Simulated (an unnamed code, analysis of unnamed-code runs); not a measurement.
# V_O (F centre) in MgO (Fm-3m), charge +1, part 2 of 2

How does the lattice of MgO (Fm-3m) respond to V_O (F centre) at charge +1, and which states lie at the filling edge? The model is a cell of 54 host atoms with 1 O taken out.

unnamed code; plane-wave PAW DFT, PBEsol; relaxation and single points of a defect supercell at fixed charge in a uniform background.

So far: The structure; Relaxing the atoms, PBEsol.

### Step 3. Single point

Level of this step: plane-wave PAW DFT, PBEsol; single point of a charged defect supercell on the structure relaxed with PBEsol (unnamed code).

This run also reports how far each state near the gap is spread, and the spin density at the nuclei.

qp1_M1.point/input.yaml

```yaml
crystal:
  checkpoint: "../qp1_M1.relax_smeared.run"
  host: checkpoint
total_charge: 1
basis:
  ecutwfc: 420
  xc_grid: 2
hamiltonian:
  xc: pbesol
kpoints:
  mp_grid: { grid: [1, 1, 1] }
magnetization:
  spin_polarized: true
  initial_magnetization: 1
  spin_locking: { lock_magnetization: hard }
scf:
  occupations: { method: fermi_dirac, width: 0.01 }
  max_iter: 80
output:
  forces: true
  eigenvalues: true
  charged_corrections:
    epsilon: 3.25
    static_epsilon: 10.37
    defect_position: [0.5, 0.5, 0.5]
  eigenstates: { localisation: true }
  populations: true
  efg: {}
  band_densities: [{ bands: [v1, v1] }, { bands: [c1, c1] }]
  write_density: true
  write_potential: true
  volumetric_format: npy
checkpoint:
  read: "../qp1_M1.relax_smeared.run"
  write: "../qp1_M1.point.run"
  compress: false
  write_wavefunctions: false
  write_every: 100000
```

Launch:

```sh
dft run input.yaml --threads 4 --pin off --max-ram 7536MiB --backend cpu --events-out ev --progress --plain --runs-dir out
```

Numbers of over 12 decimals in the logs are rounded to 6 here.

Log:

```text
[...]
Warning: the atoms were moved onto the symmetric positions of the space group found under crystal.symmetry.tolerance 1.0e-5 (fractional; [...]
Warning: checkpoint.read: the run can stay near the saved state's solution: 32 site(s) moved relative to the saved geometry (max |Δs| = 2.339e-6 fractional); [...]
crystal.checkpoint: the structure is that of <dir>, a `relax` run, at its step 5: its result, under pbesol at a charge of 1 e; 53 atoms read, 0 with a starting moment; crystal.structure_sha256 for this input is
[...]
Crystal: 53 atoms, lattice volume = 505.257 Å³
Basis set: ecut = 420 eV, 9841 PW (Γ), exchange–correlation on 120×120×120 points (8 copies of the dense FFT grid, shifted against one another)
Bands: 266, of which v1, the nominal top of the filled ones, is band 213 counted from 1 (212 counted from 0)
Symmetry: 48 space group operations
[...]
k-points: 1
[...]
Starting moments: Σ|m| = 1 μB on 53 of 53 sites; this step starts from the density that it was given
[...]
iter 1 solved again at ethr=2.28e-8 eV; its pass at ethr=3.10e-3 eV (dr2=9.69e-5 eV) is discarded
[...]
SCF iter   2: F=-66292.068909 eV  HF=-66292.068909 eV  |F-HF|=1.18e-9  |Δ(HF+E_count)|=   1.47e-7  Δρ=4.10e-7 (↑3.85e-7 ↓4.10e-7)  dr2=2.95e-9  dr2_m=2.75e-11  M=1.000 μB ∫|m|=1.050 μB  ethr=1.87e-12  ⟨swp⟩=13.0  Hψ=3400  notcnv=0
SCF 1 converged in 2 iterations: F = -66292.068909 eV  dr2 = 2.95e-9
[...]
SCF converged after 2 iterations
Magnetization: 1.0000 μB (213.0000 up, 212.0000 down)
Absolute magnetization: 1.0487 μB (∫|ρ↑−ρ↓|, with the PAW one-centre terms)
[...]
Per-site moments (μB) at R_I (Å): [(0.000147452, 0.863257), (0.000517951, 0.868130), (0.00143548, 0.868130), [... 50 left out ...]
Free energy (F): -66292.068909 eV
[...]
Internal energy: -66292.068909 eV  (E = F + TS)
E sigma→0 (E₀):  -66292.068909 eV
Fermi energy:    10.067235 (↑ 11.208992, ↓ 9.308445) eV
[...]
--- Forces (eV/Å), atoms counted from 1 ---
  atom   1  Mg     0.00000000     0.00000000    -0.00000000
  atom   2  O      0.00008222     0.00008222     0.00008222
  [... 21 atoms left out ...]
  atom  24  O      0.00000000    -0.00011029     0.00011029
  [... 3 atoms left out ...]
  atom  28  Mg     0.00000000     0.00000000     0.00026197
  [... 3 atoms left out ...]
  atom  32  Mg     0.00000000     0.00026197     0.00000000
  [... 1 atom left out ...]
  atom  34  Mg    -0.00026197     0.00000000     0.00000000
  [... 4 atoms left out ...]
  atom  39  O      0.00011029    -0.00011029    -0.00000000
  [... 3 atoms left out ...]
  atom  43  O      0.00011029     0.00000000    -0.00011029
  atom  44  Mg     0.00026197     0.00000000    -0.00000000
  atom  45  O      0.00000000    -0.00011029    -0.00011029
  atom  46  Mg     0.00000000    -0.00026197    -0.00000000
  [... 3 atoms left out ...]
  atom  50  Mg     0.00000000     0.00000000    -0.00026197
  [... 3 atoms left out ...]
  max |Σ_I F_I| component: 1.63e-19 eV/Å
--- PAW observables at the nuclei: V_zz in 10²¹ V/m², potentials from the cell's mean, atoms counted from 1 ---
  [... 46 lines on atoms farther from the defect left out ...]
  atom  24  O  V_zz =    +1.410263   η = 0.4667   by run symmetry: allowed
            electrostatic potential = -623.551257 V   contact ρ = 2141.255724 e/Å³   contact ρ_s (e/Å³): all electrons +0.302459, valence +0.307281
  [... 6 lines on atoms farther from the defect left out ...]
  atom  28  Mg V_zz =    +1.062998   η = 0.0000   by run symmetry: allowed
[...]
atom  32  Mg V_zz =    +1.062998   η = 0.0000   by run symmetry: allowed
[...]
atom  34  Mg V_zz =    +1.062998   η = 0.0000   by run symmetry: allowed
[...]
atom  39  O  V_zz =    +1.410263   η = 0.4667   by run symmetry: allowed
[...]
atom  43  O  V_zz =    +1.410263   η = 0.4667   by run symmetry: allowed
[...]
atom  44  Mg V_zz =    +1.062998   η = 0.0000   by run symmetry: allowed
[...]
atom  45  O  V_zz =    +1.410263   η = 0.4667   by run symmetry: allowed
[...]
atom  46  Mg V_zz =    +1.062998   η = 0.0000   by run symmetry: allowed
[...]
atom  50  Mg V_zz =    +1.062998   η = 0.0000   by run symmetry: allowed
[...]
--- Charged-cell corrections in eV (Makov–Payne, q = +1.000 e, ε = 3.250 of the electrons, 10.370 with the ions) ---
[...]
E_corr1          = +0.803355  (monopole, q²α_M/2εL)
  F Makov-Payne    = n/a  (the rows are of the electrons' constant alone; dft place-levels tells what screens the charge)
[...]
--- Band table (eV) ---
[...]
--- Löwdin populations: 53 sites ---
  site symbol       q [e]    m [muB]
     0     Mg      8.4668     0.0001
     1      O      7.3728     0.0007
  [... 21 atoms left out ...]
    23      O      7.3673     0.0148
  [... 3 atoms left out ...]
    27     Mg      8.5472     0.0803
  [... 3 atoms left out ...]
    31     Mg      8.5472     0.0803
  [... 1 atom left out ...]
    33     Mg      8.5472     0.0803
  [... 4 atoms left out ...]
    38      O      7.3673     0.0148
  [... 3 atoms left out ...]
    42      O      7.3673     0.0148
    43     Mg      8.5472     0.0803
    44      O      7.3673     0.0148
    45     Mg      8.5472     0.0803
  [... 3 atoms left out ...]
    49     Mg      8.5472     0.0803
  [... 3 atoms left out ...]
  spilling = 0.009524 (of n_electrons = 425.000000)
--- Band densities, each state counted as filled ---
  window                                       electrons  max residual (eV)  cut levels
  bands: [v1, v1]                    1.000000 + 1.000000             1.9e-4           0
  bands: [c1, c1]                    1.000000 + 1.000000             5.6e-5           0
```

It took 7.5 s on 4 threads of Intel Xeon Platinum 8488C (Sapphire Rapids), shared host; peak memory 1 GiB; 21 s of CPU time.

From eigenstates.tsv, first k-point; energies on the run's zero. The participation number counts the atoms that a state is spread over, of 53; bands count from 0.

| spin | band | energy (eV) | occupation | participation | largest share on | share |
| --- | --- | --- | --- | --- | --- | --- |
| down | 206 | 7.481 | 1.00 | 16.1 | O8 | 0.10 |
| down | 207 | 7.481 | 1.00 | 15.5 | O4 | 0.12 |
| down | 208 | 7.481 | 1.00 | 15.6 | O2 | 0.11 |
| down | 209 | 7.877 | 1.00 | 27.4 | O2 | 0.05 |
| down | 210 | 7.877 | 1.00 | 27.5 | O4 | 0.05 |
| down | 211 | 7.877 | 1.00 | 27.5 | O8 | 0.05 |
| down | 212 | 10.729 | 0.00 | 15.6 | Mg28 | 0.10 |
| down | 213 | 13.205 | 0.00 | 50.5 | Mg28 | 0.03 |
| down | 214 | 15.015 | 0.00 | 26.7 | Mg28 | 0.07 |
| down | 215 | 15.015 | 0.00 | 25.3 | Mg32 | 0.09 |
| down | 216 | 15.015 | 0.00 | 27.0 | Mg34 | 0.07 |
| up | 207 | 7.477 | 1.00 | 15.0 | O2 | 0.12 |
| up | 208 | 7.477 | 1.00 | 14.3 | O4 | 0.14 |
| up | 209 | 7.870 | 1.00 | 27.2 | O2 | 0.05 |
| up | 210 | 7.870 | 1.00 | 27.2 | O8 | 0.05 |
| up | 211 | 7.870 | 1.00 | 27.1 | O4 | 0.06 |
| up | 212 | 9.405 | 1.00 | 13.4 | Mg28 | 0.11 |
| up | 213 | 13.013 | 0.00 | 52.3 | O6 | 0.02 |
| up | 214 | 14.554 | 0.00 | 15.8 | Mg34 | 0.12 |
| up | 215 | 14.554 | 0.00 | 17.2 | Mg28 | 0.09 |
| up | 216 | 14.554 | 0.00 | 15.6 | Mg32 | 0.12 |
| up | 217 | 15.396 | 0.00 | 39.2 | O12 | 0.05 |

Under PBEsol at the zone centre alone, the highest filled state is spin up, spread over 13 of 53 atoms, and the lowest empty one, 1.32 eV above it, is spin down, spread over 16 of 53 atoms.

Valence electrons by atom (Löwdin), nearest atoms first, with the excess over far atoms of the same element, which can also hold differences between inequivalent host sites (the log counts sites from 0):

```csv
atom,distance from the centre (Å),electrons,excess
Mg46,2.21,8.547,0.072
Mg44,2.21,8.547,0.072
Mg50,2.21,8.547,0.072
Mg28,2.21,8.547,0.072
Mg34,2.22,8.547,0.072
Mg32,2.22,8.547,0.072
O39,2.95,7.367,-0.009
O45,2.95,7.367,-0.009
```

The atoms' spheres hold 0.19 of the 1 μB, none over 0.01 μB.

Contact couplings A = (2/3) μ0 ge μB gN μN ρs / (2S h), for each element's most abundant magnetic isotope:

```csv
atom,isotope,distance from the centre (Å),contact spin density (e/Å³),A (MHz)
O10,17O,2.96,0.302,-27.2
O12,17O,2.96,0.302,-27.2
O16,17O,2.96,0.302,-27.2
O22,17O,2.95,0.302,-27.2
O24,17O,2.95,0.302,-27.2
O26,17O,2.96,0.302,-27.2
O29,17O,2.95,0.302,-27.2
O31,17O,2.96,0.302,-27.2
O33,17O,2.96,0.302,-27.2
O39,17O,2.95,0.302,-27.2
```

Spin density in the ac plane at fractional y = 0.500, through the centre, with atoms of O within 0.45 Å of it.

Values in e/Å³, 13 rows by 16 columns, each cell a mean:
```
 0.004  0.003  0.001  0.000  0.000  0.000  0.001  0.003  0.004  0.003  0.001  0.000  0.000  0.000  0.001  0.003
 0.002  0.001 -0.001  0.003  0.000  0.000  0.000  0.002  0.000  0.001  0.001  0.000  0.000  0.001  0.000  0.001
 0.000  0.000  0.007  0.025  0.002  0.000  0.001  0.012  0.021  0.002  0.000  0.000  0.000  0.001  0.000  0.000
 0.000  0.000  0.000  0.001  0.001  0.008  0.012  0.007  0.003  0.001  0.000  0.000  0.000  0.000  0.000  0.000
 0.001  0.000  0.000  0.001  0.008  0.025  0.040  0.041  0.027  0.010  0.001  0.000  0.000  0.000  0.001  0.001
 0.003  0.000  0.004  0.004  0.006  0.031  0.059  0.072  0.064  0.040  0.013  0.001  0.007  0.001  0.002  0.003
 0.004  0.003  0.003  0.023  0.002  0.017  0.050  0.074  0.080  0.064  0.033  0.006  0.013  0.015  0.001  0.004
 0.003  0.002  0.001  0.002  0.001  0.004  0.022  0.047  0.063  0.061  0.040  0.014  0.001  0.002  0.000  0.001
 0.001  0.001  0.001  0.000  0.000  0.000  0.003  0.012  0.026  0.032  0.024  0.009  0.001  0.000  0.000  0.000
 0.000  0.000  0.000  0.000  0.000  0.000  0.000  0.006  0.004  0.005  0.006  0.001  0.005  0.004  0.000  0.000
 0.000  0.000  0.001  0.000  0.000  0.000  0.000  0.008  0.019  0.002  0.000  0.000  0.015  0.015 -0.001  0.000
 0.002  0.001  0.000  0.000  0.000  0.001  0.002  0.002  0.000  0.000  0.000  0.000  0.000 -0.001  0.001  0.002
 0.004  0.002  0.001  0.000  0.000  0.001  0.002  0.004  0.004  0.002  0.001  0.000  0.000  0.001  0.002  0.004
```
Columns run along a (8.9 Å), rows up along c (8.9 Å). Atoms in or near the plane, at fractional coordinates: O at (0.17, 0.17), O at (0.17, 0.50), O at (0.17, 0.83), O at (0.50, 0.17), O at (0.50, 0.83), O at (0.83, 0.17), O at (0.83, 0.50), O at (0.83, 0.83).

Electrostatic potential energy in the ac plane at fractional y = 0.500, through the centre, with atoms of O within 0.45 Å of it. With pseudopotentials it is smooth inside the atoms' cores, unlike the true potential.

Values in eV, 13 rows by 16 columns, each cell a mean:
```
 11  10   9  10   9  10  11   8  10  10  10  11   8   9  10   9
 11  -3 -26  -8  10  10   5 -24 -16   8  10  10 -16 -25   1  10
 10   7 -19 -27   5  11  10 -11 -29  -4  11  11   0 -26 -17  11
 10  10  10   6  10  11  10  10   7   9  11   9  10   9   8  11
 11  11  11  11  10  10  10  10  11  10  10  11  10  11  10  10
 11   1 -15   2  10  10  11  12  11  10  10  10 -10 -10   8  10
 11   3 -29 -28   6  11  11  12  12  11  10  11 -11 -34 -13  11
 10  10   6  -3   8  11  10  11  11  11  10  10  10   0   0  11
 10  10  11  10  10  10  10  11  11  10  10  10  11  11  10  10
 11   5  -1   9  10  10   9  -3   5  10  10  11  -1   1  10   9
 11  -3 -32 -20   9  11   7 -27 -29   2  11  10 -17 -33  -7  11
 10  10  -6 -16   7  10  10   3 -15  -1  11  10   7 -12  -8  11
 10  10  11  10  11  10  10  10  11  10  11  10  10  11  10  11
```
Columns run along a (8.9 Å; values clipped at the 3rd and 97th percentile), rows up along c (8.9 Å). Atoms in or near the plane, at fractional coordinates: O at (0.17, 0.17), O at (0.17, 0.50), O at (0.17, 0.83), O at (0.50, 0.17), O at (0.50, 0.83), O at (0.83, 0.17), O at (0.83, 0.50), O at (0.83, 0.83).

Valence density in the ac plane at fractional y = 0.500, through the centre, with atoms of O within 0.45 Å of it. It is the smooth field of the valence electrons, not physical close to the nuclei.

Values in e/Å³, 13 rows by 16 columns, each cell a mean:
```
0.2 0.5 0.5 0.2 0.1 0.1 0.4 0.6 0.3 0.1 0.1 0.3 0.6 0.5 0.2 0.1
0.2 1.5 4.3 2.2 0.3 0.2 0.8 3.8 3.1 0.5 0.1 0.4 2.8 4.3 1.2 0.2
0.1 0.6 3.6 4.2 0.9 0.2 0.3 2.5 4.8 1.6 0.2 0.2 1.3 4.5 2.8 0.4
0.1 0.1 0.4 0.8 0.5 0.1 0.1 0.3 0.7 0.6 0.2 0.1 0.2 0.5 0.7 0.3
0.2 0.3 0.3 0.2 0.1 0.1 0.1 0.1 0.1 0.1 0.1 0.2 0.3 0.2 0.1 0.1
0.2 1.3 2.8 1.2 0.2 0.1 0.1 0.1 0.1 0.1 0.1 0.5 2.2 2.4 0.5 0.1
0.2 1.0 4.9 4.5 0.8 0.1 0.1 0.1 0.1 0.1 0.1 0.3 2.4 5.8 2.5 0.3
0.1 0.2 0.8 1.5 0.7 0.2 0.1 0.1 0.1 0.1 0.1 0.1 0.3 1.2 1.3 0.4
0.1 0.2 0.2 0.2 0.2 0.1 0.2 0.2 0.1 0.1 0.1 0.1 0.2 0.2 0.2 0.1
0.2 0.9 1.4 0.5 0.1 0.2 0.6 1.5 0.8 0.2 0.1 0.4 1.3 1.2 0.3 0.1
0.2 1.5 5.5 3.5 0.5 0.1 0.7 4.3 5.1 1.1 0.2 0.4 3.0 5.8 2.0 0.2
0.1 0.3 1.9 2.8 0.8 0.2 0.2 1.1 2.8 1.4 0.2 0.1 0.6 2.5 1.9 0.4
0.1 0.1 0.2 0.3 0.3 0.1 0.1 0.1 0.3 0.3 0.2 0.1 0.1 0.2 0.3 0.2
```
Columns run along a (8.9 Å), rows up along c (8.9 Å). Atoms in or near the plane, at fractional coordinates: O at (0.17, 0.17), O at (0.17, 0.50), O at (0.17, 0.83), O at (0.50, 0.17), O at (0.50, 0.83), O at (0.83, 0.17), O at (0.83, 0.50), O at (0.83, 0.83).

From the caveats of place-levels on the PBEsol run of this state at the zone centre alone, each cut to its opening words:

- charge +1 (1 μB): its only k-point is the zone centre, where a defect's energies can be off by tenths of an eV or more
- charge +1 (1 μB): its alignment with the host at atomic sites is doubtful: the cell is too small to show whether the defect's potential has decayed: take a larger one
- charge +1 (1 μB): flagged: stability check not made

### Step 4. What came out

| Property | Result |
| --- | --- |
| charge | +1 |
| total moment | 1.00 μB, locked in the input |
| energy gained in the first finished relaxation of this state as set up | 1.48 eV, from the randomly displaced start |
| largest displacement from the ideal sites | 0.11 Å |
| atoms nearest to the centre | Mg 2.21, Mg 2.21, Mg 2.21, Mg 2.21, Mg 2.22, Mg 2.22 Å |
| correction by place-levels, image charge and alignment (PBEsol) | 0.10 eV |
| highest filled state at the first k-point | spin up, spread over 13 of 53 atoms |
| lowest empty state at the first k-point | 1.32 eV above it, spin down, spread over 16 of 53 atoms |
| largest contact hyperfine coupling | -27 MHz (17O, O10) |

What this shows: At charge +1 the cell relaxes by 1.48 eV from its start (a figure that depends in part on that start) in its first finished relaxation; after the last one (PBEsol) atoms stand up to 0.11 Å from the ideal sites; at the first k-point the highest filled state is spread over 13 of 53 atoms and the lowest empty one lies 1.32 eV above it. place-levels (PBEsol) holds charge +1 at 1 μB, and puts (+1/0) at 2.05 eV above the valence top, with a gap of 4.57 eV. The energy fell by 1.477 eV from the randomly displaced start; against the sites as typed, Mg46 ends farthest off, by 0.11 Å, once the mean shift is taken out. Against a neutral run at the same places, place-levels reads the difference in charge as narrow (1.05 Å where it is widest against the cell, wide from 1.26 Å); the carrier so read can be that of either run. What this leaves open: sampling at the zone centre alone can move energies of charged and open-shell states by tenths of an eV or more in cells of this size; the images are only 8.9 Å apart; PBEsol makes the gap too small and tends to spread out bound carriers.

[Logs are printed without paths, hosts, clocks, repeated set-up lines and the standing remarks that a program may print on its own settings, such as how far it seeks lower states.]

[Hosts, paths, dates, database ids (printed as entryN), source tags and the programs' standing remarks are cut or masked in the printed files.]

[A defect's name tells the site on which it was built; relaxed atoms can leave that site.]

[For some hosts the program warned that the k-mesh of the response run may be too coarse for force constants and the static dielectric constant; such warnings are not shown here.]
